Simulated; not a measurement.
# B2O3 (Cmc2_1): Cl_O, q = +1, part 2 of 2

One charge state (+1) of a substitutional impurity in B2O3 (Cmc2_1), run in a cell of 80 host atoms with 1 O taken out and 1 Cl put in.

Plane-wave PAW DFT, PBEsol; relaxation and single points of a defect supercell at fixed charge in a uniform background.

So far: The structure; Relaxation, PBEsol.

### Step 3. Single point

Level of this step: plane-wave PAW DFT, PBEsol; single point of a charged defect supercell on the structure relaxed with PBEsol.

This run also reports how far each state near the gap is spread.

qp1.point/input.yaml

```yaml
crystal:
  checkpoint: "../qp1.relax.run"
  host: checkpoint
total_charge: 1
basis:
  ecutwfc: 420
  xc_grid: 2
hamiltonian:
  xc: pbesol
kpoints:
  mp_grid: { grid: [1, 1, 1], shift: [0.25, 0.25, 0.25] }
scf:
  occupations: { method: fixed }
  max_iter: 60
output:
  forces: true
  eigenvalues: true
  charged_corrections:
    epsilon: [3.12, 2.97, 3.02]
    static_epsilon: [6.32, 6.24, 6.26]
    defect_position: [0.622559, 0.377441, 0.500093]
  eigenstates: { localisation: true }
  populations: true
  band_densities: [{ bands: [v1, v1] }, { bands: [c1, c1] }]
  write_density: true
  write_potential: true
  volumetric_format: npy
checkpoint:
  read: "../qp1.relax.run"
  write: "../qp1.point.run"
  compress: false
  write_wavefunctions: false
  write_every: 100000
```

Run with:

```
> dft run input.yaml --threads 2 --pin off --max-ram 3768MiB --backend cpu --events-out ev --progress --plain --runs-dir out
```

Numbers of over 12 decimals in the logs are rounded to 6 here.

The program printed:

```text
[...]
crystal.checkpoint: the structure is that of <dir>, a `relax` run, at its step 7: its result, under pbesol at a charge of 1 e; 80 atoms read, 0 with a starting moment; crystal.structure_sha256 for this input is
[...]
Crystal: 80 atoms, lattice volume = 598.497 Å³
Basis set: ecut = 420 eV, 11727 PW (Γ), exchange–correlation on 128×128×120 points (8 copies of the dense FFT grid, shifted against one another)
Bands: 272, of which v1, the nominal top of the filled ones, is band 192 counted from 1 (191 counted from 0)
Symmetry: 1 space group operations
[...]
k-points: 1
[...]
SCF iter   1: F=—  HF=-32386.403703 eV  |F-HF|=—  |Δ(HF+E_count)|=         —  Δρ=2.59e-6  dr2=3.41e-8  ethr=2.80e-11  ⟨swp⟩=3.0  Hψ=641  notcnv=0
[...]
SCF iter   2: F=-32386.403703 eV  HF=-32386.403703 eV  |F-HF|=2.56e-9  |Δ(HF+E_count)|=   1.40e-9  Δρ=8.59e-7  dr2=7.61e-9  ethr=8.87e-12  ⟨swp⟩=8.0  Hψ=1411  notcnv=0
SCF 1 converged in 2 iterations: F = -32386.403703 eV  dr2 = 7.61e-9
[...]
SCF converged after 2 iterations
Free energy (F): -32386.403703 eV
[...]
Internal energy: -32386.403703 eV  (E = F + TS)
E sigma→0 (E₀):  -32386.403703 eV
Fermi energy:    6.045150 eV
[...]
--- Forces (eV/Å), atoms counted from 1 ---
  atom   1  B     -0.00244875     0.00167868     0.00883369
  atom   2  B     -0.00325811    -0.00514777     0.00910308
  [... 1 atom left out ...]
  atom   4  B      0.01073117     0.00869033     0.00531457
  [... 4 atoms left out ...]
  atom   9  O      0.00646787    -0.00441073     0.00134391
  [... 2 atoms left out ...]
  atom  12  B     -0.00552183     0.00040101    -0.00522177
  [... 4 atoms left out ...]
  atom  17  O     -0.00376550    -0.00069495     0.00565037
  [... 30 atoms left out ...]
  atom  48  O      0.00125871     0.00414103    -0.00124664
  atom  49  O      0.00451322     0.00091252     0.00247735
  [... 6 atoms left out ...]
  atom  56  Cl     0.00031399    -0.00742122     0.00728608
  [... 11 atoms left out ...]
  atom  68  O     -0.01018036    -0.01222783     0.00272229
  [... 4 atoms left out ...]
  atom  73  B      0.00383452     0.00757892    -0.01993158
  [... 6 atoms left out ...]
  atom  80  O      0.00607003    -0.00580923     0.00485279
  max |Σ_I F_I| component: 1.02e-5 eV/Å
[...]
F Makov-Payne    = n/a  (the rows are of the electrons' constant alone; dft place-levels tells what screens the charge)
[...]
--- Band table (eV) ---
[...]
--- Löwdin populations: 80 sites ---
  site symbol       q [e]
     0      B      2.4110
     1      B      2.3993
  [... 1 atom left out ...]
     3      B      2.4064
  [... 4 atoms left out ...]
     8      O      6.2814
  [... 2 atoms left out ...]
    11      B      2.5064
  [... 4 atoms left out ...]
    16      O      6.2843
  [... 30 atoms left out ...]
    47      O      6.2923
    48      O      6.2924
  [... 6 atoms left out ...]
    55     Cl      6.7317
  [... 11 atoms left out ...]
    67      O      6.2814
  [... 4 atoms left out ...]
    72      B      2.5062
  [... 6 atoms left out ...]
    79      O      6.2842
  spilling = 0.007286 (of n_electrons = 384.000000)
--- Band densities, each state counted as filled ---
  window                                       electrons  max residual (eV)  cut levels
  bands: [v1, v1]                               2.000000             3.4e-9           0
  bands: [c1, c1]                               2.000000             3.3e-5           0
```

It took 28 s on 2 threads of Arm Neoverse N1, shared host; peak memory 1.1 GiB.

From eigenstates.tsv, first k-point; energies on the run's zero. The participation number counts the atoms that a state is spread over, of 80; bands count from 0.

```
spin  band  energy (eV)  occupation  participation  largest share on  share
both   186        5.817        2.00           30.7                O5   0.07
both   187        5.851        2.00           31.6               O36   0.06
both   188        5.901        2.00           25.1               O45   0.09
both   189        5.910        2.00           24.8               O26   0.08
both   190        5.935        2.00           25.4               O66   0.08
both   191        6.045        2.00           33.6               O45   0.08
both   192       13.300        0.00            6.5              Cl56   0.31
both   193       13.923        0.00            6.6              Cl56   0.24
both   194       14.589        0.00           22.7              Cl56   0.13
both   195       14.785        0.00           45.7               B12   0.06
both   196       14.840        0.00           48.9               B44   0.04
```

Under PBEsol at one point at (¼, ¼, ¼), the highest filled state is spread over 34 of 80 atoms, and the lowest empty one, 7.26 eV above it, is spread over 6 of 80 atoms.

Löwdin populations of the atoms near the centre, and their excess over far atoms of the same element, which can also hold differences between inequivalent host sites (the log counts sites from 0):

```
atom  distance from the centre (Å)  electrons  excess
Cl56                          0.43      6.732       -
 B12                          1.69      2.506   0.107
 B73                          1.70      2.506   0.107
  O9                          2.41      6.281  -0.055
 O68                          2.41      6.281  -0.055
 O17                          2.51      6.284  -0.052
 O80                          2.51      6.284  -0.052
 O48                          2.55      6.292  -0.044
```

Smooth density of the highest filled band in the ab plane at fractional z = 0.500, through the centre, with atoms of O and B and Cl within 0.45 Å of it.

Ten steps, logarithmic in the rise over the least value, from '0' (-0.01 × 1e-2 Å⁻³) to '9' (3.96 × 1e-2 Å⁻³), each cell a mean:
```
2443222343101233211232101
1476211232011355311123211
0289410122111259720113211
1158631011111138962001111
2125531000111114763100012
3321221100111221332100111
4542011001134342111100134
7563100000146653200000136
6543200000125743210000014
3411100000012431110111002
1111111100000111122134210
1111212320000012213545520
1333212442000124432575531
2576310233100135663255321
2489620012211235775223211
1258631001111245776311111
1113421000122135654310111
2321111011223323553100121
3442100012454652233100134
7443100001478674112100035
6622100000268755201100014
3421101110135633211110001
0111112321012211211332110
1121222453100011221353111
```
Columns run along a (9.1 Å), rows up along b (9.1 Å). Atoms in or near the plane, at fractional coordinates: O at (0.04, 0.18), O at (0.33, 0.46), B at (0.47, 0.32), B at (0.16, 0.01), O at (0.13, 0.38), O at (0.04, 0.67), O at (0.33, 0.96), B at (0.49, 0.84), B at (0.16, 0.51), O at (0.12, 0.88), O at (0.52, 0.16), O at (0.84, 0.48), B at (0.00, 0.34), B at (0.66, 0.00) and more.

Smooth density of the lowest empty band in the ab plane at fractional z = 0.500, through the centre, with atoms of O and B and Cl within 0.45 Å of it.

Values in Å⁻³, 13 rows by 16 columns, each cell a mean:
```
0.00 0.00 0.00 0.00 0.00 0.00 0.00 0.00 0.00 0.00 0.00 0.00 0.00 0.01 0.00 0.00
0.00 0.00 0.00 0.00 0.00 0.00 0.00 0.00 0.00 0.00 0.00 0.00 0.00 0.00 0.01 0.01
0.00 0.00 0.00 0.00 0.00 0.00 0.00 0.01 0.02 0.00 0.00 0.00 0.00 0.00 0.00 0.00
0.00 0.00 0.00 0.00 0.00 0.00 0.00 0.00 0.01 0.00 0.00 0.00 0.00 0.00 0.00 0.00
0.00 0.00 0.00 0.00 0.00 0.00 0.00 0.00 0.03 0.02 0.02 0.02 0.01 0.00 0.00 0.00
0.00 0.00 0.00 0.01 0.00 0.00 0.00 0.00 0.01 0.06 0.07 0.04 0.01 0.00 0.00 0.00
0.00 0.00 0.01 0.02 0.01 0.03 0.01 0.01 0.01 0.10 0.27 0.11 0.01 0.01 0.00 0.00
0.00 0.00 0.00 0.00 0.00 0.02 0.02 0.12 0.11 0.02 0.04 0.04 0.02 0.01 0.00 0.00
0.00 0.00 0.00 0.00 0.00 0.01 0.04 0.10 0.25 0.04 0.06 0.22 0.21 0.06 0.01 0.00
0.00 0.00 0.00 0.00 0.00 0.01 0.02 0.02 0.04 0.02 0.22 0.18 0.08 0.06 0.02 0.00
0.02 0.00 0.00 0.00 0.00 0.00 0.00 0.00 0.02 0.01 0.05 0.11 0.03 0.01 0.00 0.01
0.00 0.00 0.01 0.00 0.00 0.00 0.00 0.00 0.00 0.00 0.01 0.02 0.01 0.00 0.00 0.00
0.00 0.00 0.01 0.00 0.00 0.00 0.00 0.00 0.00 0.00 0.00 0.00 0.01 0.01 0.00 0.00
```
Columns run along a (9.1 Å), rows up along b (9.1 Å). Atoms in or near the plane, at fractional coordinates: O at (0.04, 0.18), O at (0.33, 0.46), B at (0.47, 0.32), B at (0.16, 0.01), O at (0.13, 0.38), O at (0.04, 0.67), O at (0.33, 0.96), B at (0.49, 0.84), B at (0.16, 0.51), O at (0.12, 0.88), O at (0.52, 0.16), O at (0.84, 0.48), B at (0.00, 0.34), B at (0.66, 0.00) and more.

Valence density in the ab plane at fractional z = 0.500, through the centre, with atoms of O and B and Cl within 0.45 Å of it. It is the smooth field of the valence electrons, not physical close to the nuclei.

Values in e/Å³, 13 rows by 16 columns, each cell a mean:
```
0.9 2.8 1.9 0.7 1.8 4.0 1.8 0.4 0.7 2.0 1.6 0.8 2.0 4.0 1.6 0.4
1.1 4.5 5.4 1.1 0.3 0.8 1.1 0.7 1.1 4.4 5.5 1.3 0.3 0.8 1.0 0.7
0.8 0.9 1.5 0.7 0.1 0.1 0.2 0.6 0.8 1.1 2.3 1.1 0.2 0.1 0.2 0.6
2.9 1.1 0.2 0.1 0.0 0.0 0.1 1.1 2.9 1.2 0.2 0.1 0.1 0.0 0.1 1.1
3.0 2.7 0.5 0.1 0.0 0.0 0.0 0.5 3.1 2.9 0.7 0.1 0.1 0.0 0.1 0.5
0.4 1.0 0.7 0.4 0.6 0.4 0.1 0.1 0.3 0.9 0.9 0.6 0.9 0.8 0.2 0.1
0.3 0.9 0.8 0.8 2.3 3.5 1.0 0.1 0.1 0.4 0.7 0.8 2.0 4.1 1.8 0.3
0.9 3.8 4.1 1.0 0.8 2.5 2.0 0.6 0.5 1.1 1.5 1.0 0.6 1.5 1.7 0.7
0.7 2.2 4.6 1.8 0.2 0.3 0.7 0.7 0.7 1.4 1.1 1.3 0.7 0.2 0.3 0.6
1.6 0.7 0.5 0.4 0.1 0.1 0.3 1.1 1.1 0.6 1.0 1.4 0.8 0.2 0.2 0.9
4.0 2.3 0.3 0.1 0.0 0.0 0.2 1.8 4.0 1.3 0.2 0.2 0.2 0.1 0.1 1.0
1.1 1.8 0.7 0.2 0.2 0.1 0.1 0.4 2.1 1.8 0.5 0.2 0.2 0.1 0.0 0.2
0.3 0.6 0.6 0.7 1.5 1.5 0.3 0.1 0.3 0.7 0.6 0.7 1.6 1.5 0.3 0.1
```
Columns run along a (9.1 Å), rows up along b (9.1 Å). Atoms in or near the plane, at fractional coordinates: O at (0.04, 0.18), O at (0.33, 0.46), B at (0.47, 0.32), B at (0.16, 0.01), O at (0.13, 0.38), O at (0.04, 0.67), O at (0.33, 0.96), B at (0.49, 0.84), B at (0.16, 0.51), O at (0.12, 0.88), O at (0.52, 0.16), O at (0.84, 0.48), B at (0.00, 0.34), B at (0.66, 0.00) and more.

From the caveats of place-levels on the PBEsol run of this state at one point at (¼, ¼, ¼), each cut to its opening words:

- charge +1: how wide its charge is, is not read beside other atoms or cores, and a band state would take no correction

### Step 4. Summary of results

```json
{"charge": "+1", "total moment": "none, the run has no spin polarisation", "energy gained in the first finished relaxation of this state as set up": "13.06 eV, from the randomly displaced start", "largest displacement from the ideal sites": "0.44 Å", "neighbours of Cl56": "B 1.87, B 1.87, O 2.49, O 2.49, O 2.71, O 2.71, O 2.71, O 2.71, O 2.76 Å", "correction by place-levels, image charge and alignment (PBEsol)": "0.55 eV", "move of Cl56 off its site": "0.44 Å", "highest filled state at the first k-point": "spread over 34 of 80 atoms", "lowest empty state at the first k-point": "7.26 eV above it, spread over 6 of 80 atoms"}
```

What this shows: At charge +1 the cell relaxes by 13.06 eV from its start (a figure that depends in part on that start) in its first finished relaxation; after the last one (PBEsol) atoms stand up to 0.44 Å from the ideal sites; at the first k-point the highest filled state is spread over 34 of 80 atoms and the lowest empty one lies 7.26 eV above it. place-levels (PBEsol) holds charge +1 at 0 μB, and puts (+1/0) at 6.55 eV above the valence top, with a gap of 8.41 eV. The energy fell by 13.058 eV from the randomly displaced start; against the sites as typed, Cl56 ends farthest off, by 0.44 Å, once the mean shift is taken out. Limits: one k-point off the zone centre stands for the whole zone; the images are only 8.3 Å apart; PBEsol makes the gap too small and tends to spread out bound carriers.

[Logs are printed without paths, hosts, clocks, repeated set-up lines and the standing remarks that a program may print on its own settings, such as how far it seeks lower states.]

[Hosts, paths, dates, database ids (printed as entryN), source tags and the programs' standing remarks are cut or masked in the printed files.]

[A defect's name tells the site on which it was built; relaxed atoms can leave that site.]

[For some hosts the program warned that the k-mesh of the response run may be too coarse for force constants and the static dielectric constant; such warnings are not shown here.]
